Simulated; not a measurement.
# Charge state −2 of O_i (4-fold void) in SnO2 (P4_2/mnm), part 2 of 2

Aim: the structure, spin and electronic states of O_i (4-fold void) in SnO2 (P4_2/mnm) with charge −2. The model is a cell of 72 host atoms with 1 O put in.

Plane-wave PAW DFT, PBEsol; relaxation and single points of a defect supercell at fixed charge in a uniform background.

So far. Step 2 (Geometry, PBEsol): Among the atoms that came to bonding distance: O36–O73 1.49 Å (from 1.82).

### 3. Levels and charges at this geometry

Level of this step: plane-wave PAW DFT, PBEsol; single point of a charged defect supercell on the structure relaxed with PBEsol; PAW set soft_1.

The relaxed structure is kept and the sampling changed to a 2×2×2 shifted mesh. This run also reports how far each state near the gap is spread.

The sampling is now a 2×2×2 shifted mesh.

The input, qm2.point/input.yaml:

```yaml
crystal:
  checkpoint: "../qm2.relax.run"
  host: checkpoint
total_charge: -2
basis:
  ecutwfc: 420
  xc_grid: 2
hamiltonian:
  xc: pbesol
  pseudopotentials: { kind: paw, paw: { folder: soft_1 }, xc_functional: pbe }
kpoints:
  mp_grid: { grid: [2, 2, 2], shift: [0.5, 0.5, 0.5] }
scf:
  occupations: { method: fermi_dirac, width: 0.01 }
  max_iter: 60
output:
  forces: true
  eigenvalues: true
  charged_corrections:
    epsilon: [4.6, 4.6, 4.91]
    static_epsilon: [13.48, 13.48, 10.41]
    defect_position: [0.25, 0.0, 0.727055]
  eigenstates: { localisation: true }
  populations: true
  band_densities: [{ bands: [v1, v1] }, { bands: [c1, c1] }]
  write_density: true
  write_potential: true
  volumetric_format: npy
  elf: true
checkpoint:
  read: "../qm2.relax.run"
  write: "../qm2.point.run"
  compress: false
  write_wavefunctions: false
  write_every: 100000
```

On the command line:

```
> dft run input.yaml --threads 4 --pin off --max-ram 15073MiB --backend cpu --events-out ev --progress --plain --runs-dir out
```

Numbers of over 12 decimals in the logs are rounded to 6 here.

The log of the run:

```text
[...]
crystal.checkpoint: the structure is that of <dir>, a `relax` run, at its step 22: its result, under pbesol at a charge of -2 e; 73 atoms read, 0 with a starting moment; crystal.structure_sha256 for this input is
[...]
Crystal: 73 atoms, lattice volume = 876.309 Å³
Basis set: ecut = 420 eV, 17113 PW (Γ), exchange–correlation on 128×128×144 points (8 copies of the dense FFT grid, shifted against one another)
Bands: 389, of which v1, the nominal top of the filled ones, is band 316 counted from 1 (315 counted from 0)
Symmetry: 1 space group operations
[...]
k-points: 4 of 8 (time reversal used)
[...]
Stability of the state it starts from, as read at its close in the unpolarized treatment: not read negative (Ritz values of 1 − χ₀K, real part plus size of imaginary part, from 1.1 to 1.5, by its mixing steps under no symmetry)
[...]
iter 1 solved again at ethr=1.18e-6 eV; its pass at ethr=3.10e-3 eV (dr2=7.44e-3 eV) is discarded
[...]
SCF iter   7: F=-170252.217046 eV  HF=-170252.217046 eV  |F-HF|=7.22e-9  |Δ(HF+E_count)|=   2.27e-9  Δρ=1.87e-6  dr2=2.59e-8  ethr=1.58e-11  ⟨swp⟩=12.8  Hψ=10284  notcnv=0
SCF 1 converged in 7 iterations: F = -170252.217046 eV  dr2 = 2.59e-8
[...]
SCF converged after 7 iterations
Free energy (F): -170252.217046 eV
[...]
Internal energy: -170252.217046 eV  (E = F + TS)
E sigma→0 (E₀):  -170252.217046 eV
Fermi energy:    12.046880 eV
[...]
--- Forces (eV/Å), atoms counted from 1 ---
  atom   1  Sn     0.00645015     0.00026436    -0.00039981
  atom   2  Sn     0.00254962     0.00051460    -0.00817242
  [... 10 atoms left out ...]
  atom  13  Sn     0.00112122    -0.00185235    -0.00402707
  atom  14  Sn     0.00469228    -0.00001724     0.00319616
  atom  15  O      0.01596826     0.01039143     0.03414301
  atom  16  O     -0.00958637     0.01212255     0.00284371
  [... 12 atoms left out ...]
  atom  29  O      0.00178749    -0.01576509    -0.01189229
  [... 1 atom left out ...]
  atom  31  Sn     0.01313298     0.00414451    -0.00970297
  [... 3 atoms left out ...]
  atom  35  O      0.00886399    -0.00931137     0.00208155
  atom  36  O     -0.01167389    -0.02670390     0.00883682
  [... 13 atoms left out ...]
  atom  50  Sn    -0.01896313    -0.00665747    -0.00292534
  [... 22 atoms left out ...]
  atom  73  O     -0.00088840    -0.00039989    -0.02330452
  max |Σ_I F_I| component: 4.86e-5 eV/Å
[...]
F Makov-Payne    = n/a  (the rows are of the electrons' constant alone; dft place-levels tells what screens the charge)
[...]
--- Band table (eV) ---
[...]
[... further k-points left out ...]
--- Löwdin populations: 73 sites ---
  site symbol       q [e]
     0     Sn     12.3363
     1     Sn     12.3376
  [... 10 atoms left out ...]
    12     Sn     12.3397
    13     Sn     12.3412
    14      O      6.8030
    15      O      6.8018
  [... 12 atoms left out ...]
    28      O      6.8087
  [... 1 atom left out ...]
    30     Sn     12.3205
  [... 3 atoms left out ...]
    34      O      6.8027
    35      O      6.4396
  [... 13 atoms left out ...]
    49     Sn     12.3156
  [... 22 atoms left out ...]
    72      O      6.4400
  spilling = 0.004969 (of n_electrons = 632.000000)
--- Band densities, each state counted as filled ---
  window                                       electrons  max residual (eV)  cut levels
  bands: [v1, v1]                               2.000000             1.8e-9           0
  bands: [c1, c1]                               2.000000             8.9e-5           0
```

It took 1.8 min on 4 threads of Arm Neoverse V2, shared host; peak memory 5.7 GiB.

Under PBEsol at a 2×2×2 shifted mesh the largest force component on this structure is 0.04 eV/Å.

From eigenstates.tsv, first k-point; energies on the run's zero. The participation number counts the atoms that a state is spread over, of 73; bands count from 0.

| spin | band | energy (eV) | occupation | participation | largest share on | share |
| --- | --- | --- | --- | --- | --- | --- |
| both | 310 | 8.725 | 2.00 | 30.9 | O12 | 0.08 |
| both | 311 | 8.772 | 2.00 | 33.5 | O46 | 0.06 |
| both | 312 | 9.019 | 2.00 | 42.1 | O10 | 0.05 |
| both | 313 | 9.197 | 2.00 | 7.3 | O73 | 0.29 |
| both | 314 | 9.225 | 2.00 | 5.2 | O36 | 0.35 |
| both | 315 | 11.312 | 2.00 | 71.2 | Sn13 | 0.02 |
| both | 316 | 12.783 | 0.00 | 60.9 | Sn68 | 0.03 |
| both | 317 | 12.801 | 0.00 | 59.3 | Sn50 | 0.03 |
| both | 318 | 12.979 | 0.00 | 71.3 | Sn25 | 0.02 |
| both | 319 | 13.502 | 0.00 | 60.5 | Sn61 | 0.03 |
| both | 320 | 13.738 | 0.00 | 38.8 | O73 | 0.09 |

Under PBEsol at the first k-point of a 2×2×2 shifted mesh, the highest filled state is spread over 71 of 73 atoms, and the lowest empty one, 1.47 eV above it, is spread over 61 of 73 atoms.

Valence electrons by atom (Löwdin), nearest atoms first, with the excess over far atoms of the same element, which can also hold differences between inequivalent host sites (the log counts sites from 0):

| atom | distance from the centre (Å) | electrons | excess |
| --- | --- | --- | --- |
| O73 | 1.49 | 6.440 | -0.369 |
| O15 | 1.86 | 6.803 | -0.006 |
| O16 | 1.99 | 6.802 | -0.007 |
| O35 | 2.00 | 6.803 | -0.006 |
| O36 | 2.29 | 6.440 | -0.369 |
| Sn14 | 2.45 | 12.341 | 0.006 |
| Sn50 | 2.52 | 12.316 | -0.019 |
| Sn13 | 2.61 | 12.340 | 0.005 |

Smooth density of the highest filled band in the ac plane at fractional y = 0.000, through the centre, with atoms of Sn within 0.45 Å of it.

Values in units of 1e-3 Å⁻³, 13 rows by 16 columns, each cell a mean:
```
 2.8  4.7  1.5  0.3  0.3  1.0  4.0  4.0  3.0  4.2  1.2  0.3  0.2  0.8  3.7  3.9
 2.6  1.0  0.3  0.2  0.2  0.2  0.6  2.0  2.3  1.1  0.5  0.1  0.2  0.2  0.6  2.0
 2.4  0.9  0.2  0.2  0.3  0.2  0.5  1.7  2.3  1.2  0.5  0.2  0.2  0.1  0.5  1.7
 3.9  5.0  1.7  0.5  0.5  1.2  4.0  5.1  3.6  4.7  1.6  0.4  0.3  0.8  3.4  4.5
-0.3  5.7  2.3  0.5  0.4  1.2  5.2  3.5  0.0  5.2  2.3  0.4  0.3  1.1  4.6  2.2
 4.0  2.3  0.6  0.2  0.1  0.2  1.0  3.6  4.2  2.0  0.5  0.2  0.2  0.3  1.3  3.5
 0.8  0.3  0.1  0.1  0.1  0.1  0.2  0.9  1.2  0.5  0.1  0.1  0.2  0.1  0.3  0.8
 3.9  2.4  0.7  0.2  0.2  0.5  2.4  4.5  4.7  3.1  0.8  0.3  0.3  0.6  2.2  3.8
-0.5  4.8  1.7  0.4  0.3  1.3  5.0  1.1 -1.1  5.4  2.1  0.4  0.3  1.3  4.7  0.6
 4.2  2.9  0.8  0.3  0.2  0.6  2.4  4.5  4.6  3.2  0.9  0.3  0.3  0.7  2.5  4.2
 1.1  0.5  0.2  0.2  0.2  0.1  0.3  0.9  1.1  0.5  0.1  0.1  0.2  0.1  0.3  1.0
 3.3  1.5  0.4  0.2  0.2  0.3  1.1  3.2  3.5  1.6  0.4  0.2  0.2  0.3  1.0  3.0
 0.6  4.9  1.8  0.4  0.3  1.1  4.7  2.7  0.6  4.9  1.7  0.3  0.3  1.0  4.3  2.4
```
Columns run along a (9.5 Å), rows up along c (9.6 Å). Atoms in or near the plane, at fractional coordinates: Sn at (0.00, 0.00), Sn at (0.99, 0.33), Sn at (0.00, 0.66), Sn at (0.50, 0.00), Sn at (0.50, 0.33), Sn at (0.51, 0.67).

Smooth density of the lowest empty band in the ac plane at fractional y = 0.000, through the centre, with atoms of Sn within 0.45 Å of it.

Ten even steps from '0' (-2.80 × 1e-3 Å⁻³) to '9' (8.16 × 1e-3 Å⁻³), each cell a mean:
```
257532222357623664322234664
765432222346777643222223466
433222222233555443222222233
222222222223343453222222222
322222222223454443222222223
654322222235787643222222345
677532222358966864322234576
048743222369700685322234762
258643222358832774322234664
666433333236888753222223456
433322333223566432222222233
222222222222344332222222222
222222222223344332222222222
443222222234676532222223344
555432222347656763222233555
146532222357401674322234652
346532222357523764222234653
654332222235777643222223456
332222222223455432222222233
222222222223333332222222222
222222222223444332222222222
543322222234676532222222345
566432222347756753222233566
037632222357401674322234652
```
Columns run along a (9.5 Å), rows up along c (9.6 Å). Atoms in or near the plane, at fractional coordinates: Sn at (0.00, 0.00), Sn at (0.99, 0.33), Sn at (0.00, 0.66), Sn at (0.50, 0.00), Sn at (0.50, 0.33), Sn at (0.51, 0.67).

ELF in the ac plane at fractional y = 0.000, through the centre, with atoms of Sn within 0.45 Å of it. It is the smooth field of the valence electrons, not physical close to the nuclei.

Values, 13 rows by 16 columns, each cell a mean:
```
0.07 0.17 0.10 0.03 0.02 0.07 0.17 0.11 0.08 0.18 0.13 0.04 0.02 0.07 0.17 0.11
0.16 0.37 0.36 0.08 0.03 0.28 0.45 0.22 0.17 0.51 0.62 0.25 0.03 0.25 0.44 0.23
0.15 0.40 0.40 0.08 0.03 0.32 0.49 0.23 0.17 0.50 0.61 0.24 0.03 0.27 0.46 0.23
0.09 0.18 0.10 0.03 0.08 0.09 0.15 0.13 0.08 0.18 0.14 0.04 0.02 0.07 0.17 0.13
0.02 0.17 0.09 0.05 0.40 0.45 0.17 0.08 0.02 0.16 0.11 0.03 0.02 0.08 0.17 0.06
0.17 0.25 0.15 0.03 0.15 0.18 0.13 0.16 0.17 0.31 0.26 0.05 0.02 0.15 0.27 0.18
0.17 0.46 0.35 0.05 0.02 0.08 0.26 0.17 0.17 0.51 0.50 0.10 0.04 0.34 0.50 0.20
0.15 0.22 0.12 0.03 0.02 0.06 0.17 0.16 0.14 0.22 0.14 0.03 0.02 0.09 0.20 0.16
0.01 0.17 0.09 0.03 0.03 0.09 0.18 0.04 0.01 0.17 0.10 0.04 0.03 0.09 0.18 0.03
0.14 0.21 0.14 0.03 0.02 0.09 0.20 0.16 0.14 0.21 0.14 0.03 0.02 0.08 0.19 0.15
0.17 0.53 0.52 0.11 0.04 0.36 0.55 0.23 0.16 0.52 0.50 0.10 0.04 0.33 0.51 0.22
0.17 0.32 0.28 0.06 0.03 0.18 0.32 0.20 0.17 0.32 0.27 0.05 0.02 0.17 0.32 0.19
0.03 0.17 0.10 0.03 0.02 0.07 0.17 0.07 0.03 0.17 0.09 0.03 0.02 0.07 0.17 0.07
```
Columns run along a (9.5 Å), rows up along c (9.6 Å). Atoms in or near the plane, at fractional coordinates: Sn at (0.00, 0.00), Sn at (0.99, 0.33), Sn at (0.00, 0.66), Sn at (0.50, 0.00), Sn at (0.50, 0.33), Sn at (0.51, 0.67).

### 4. What came out

```
charge                                                                 : −2
total moment                                                           : none, the run has no spin polarisation
energy over the lowest state of this charge, uncorrected               : 0.10 eV
energy gained in the first finished relaxation of this state as set up : 5.08 eV, from the start as set up
largest displacement from the places given at the start                : 1.49 Å
neighbours of O73                                                      : O 1.49, Sn 2.05, Sn 2.21, O 2.48, O 2.59, Sn 2.68 Å
highest filled state at the first k-point                              : spread over 71 of 73 atoms
lowest empty state at the first k-point                                : 1.47 eV above it, spread over 61 of 73 atoms
```

**Reading.** At charge −2 the cell relaxes by 5.08 eV from its start (a figure that depends in part on that start) in its first finished relaxation; after the last one (PBEsol) atoms stand up to 1.49 Å from the places given at the start; at the first k-point the highest filled state is spread over 71 of 73 atoms and the lowest empty one lies 1.47 eV above it. Another run of this charge, with another spin or start, lies 0.10 eV lower under PBEsol at a 2×2×2 shifted mesh, a margin that sampling or further relaxation can turn. The energy fell by 5.085 eV from the randomly displaced start; against the sites as typed, O73 ends farthest off, by 1.49 Å, once the mean shift is taken out. O73 ends 1.49 Å from where it was put, so the defect's name tells the start alone. What this leaves open: PBEsol makes the gap too small and tends to spread out bound carriers; spin–orbit coupling, which can matter with heavy atoms, is left out.

[Logs are printed without paths, hosts, clocks, repeated set-up lines and the standing remarks that a program may print on its own settings, such as how far it seeks lower states.]

[Hosts, paths, dates, database ids (printed as entryN), source tags and the programs' standing remarks are cut or masked in the printed files.]

[A defect's name tells the site on which it was built; relaxed atoms can leave that site.]

[For some hosts the program warned that the k-mesh of the response run may be too coarse for force constants and the static dielectric constant; such warnings are not shown here.]
